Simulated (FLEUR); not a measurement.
Records of electronic-structure calculations.

```xyz
10
Lattice="3.250 0.000 0.000 -3.250 5.629 0.000 0.000 0.000 4.480" Properties=species:S:1:pos:R:3 pbc="T T T" subject="MnH2O2 (Pyrochroite): parallel and opposed starts" method="PBE with U = 4 eV on Mn d; all-electron FLAPW, Dirac cores, scalar-relativistic bands" program="FLEUR MaX-R8.1" settings_of_one_run="kmax 4.4 1/bohr, gmax 13.2 1/bohr, muffin tin radii Mn: 2.8, H: 0.79, O: 1.03 bohr, lmax Mn: [10, 8], H: [6, 4], O: [6, 4], hist occupations, smearing width 0.05 eV, mixer Anderson, mixing 0.05, max iterations 120, stop 0.0001 me/bohr³, collinear spin, 8×4×8 k-mesh, double counting FLL, mesh matched on, starting moments 4.5 -4.5 0 0 0 0 0 0 0 0 μB" cost="5 runs, 14 min in all on 4 MPI ranks of Intel Xeon Platinum 8488C (Sapphire Rapids), shared host (the runs of this entry)" notes="This is the lowest of 5 finished starts, no proof of the ground state." lowest_state_found="antiferromagnetic (initial antiferro q=(0,1/2,0) +-)" largest_site_spin_moment="4.71 μB" next_finished_state="antiferromagnetic, 0.684 meV a seeded atom higher" spinless_run_over_the_lowest_under_a_u_no_clean_measure_of_the_moments="4277 meV a seeded atom"
Mn    0.000    0.000    0.000
Mn   -1.625    2.815    0.000
H     0.000    1.876    1.998
H    -1.625    4.691    1.998
H     1.625    0.938    2.482
H     0.000    3.753    2.482
O     0.000    1.876    1.012
O    -1.625    4.691    1.012
O     1.625    0.938    3.468
O     0.000    3.753    3.468
```

[Logs and program files are shortened in this print: banners, set-up blocks, solver, clock and traceback lines can be left out without a mark of their own.]

[Logs are printed without paths, hosts, clocks, repeated set-up lines and the standing remarks that a program may print on its own settings, such as how far it seeks lower states.]

[Hosts, paths, dates, database ids (printed as entryN), source tags and the programs' standing remarks are cut or masked in the printed files.]

[Where a cell is said to come from a database of computed structures, the database is the Materials Project.]
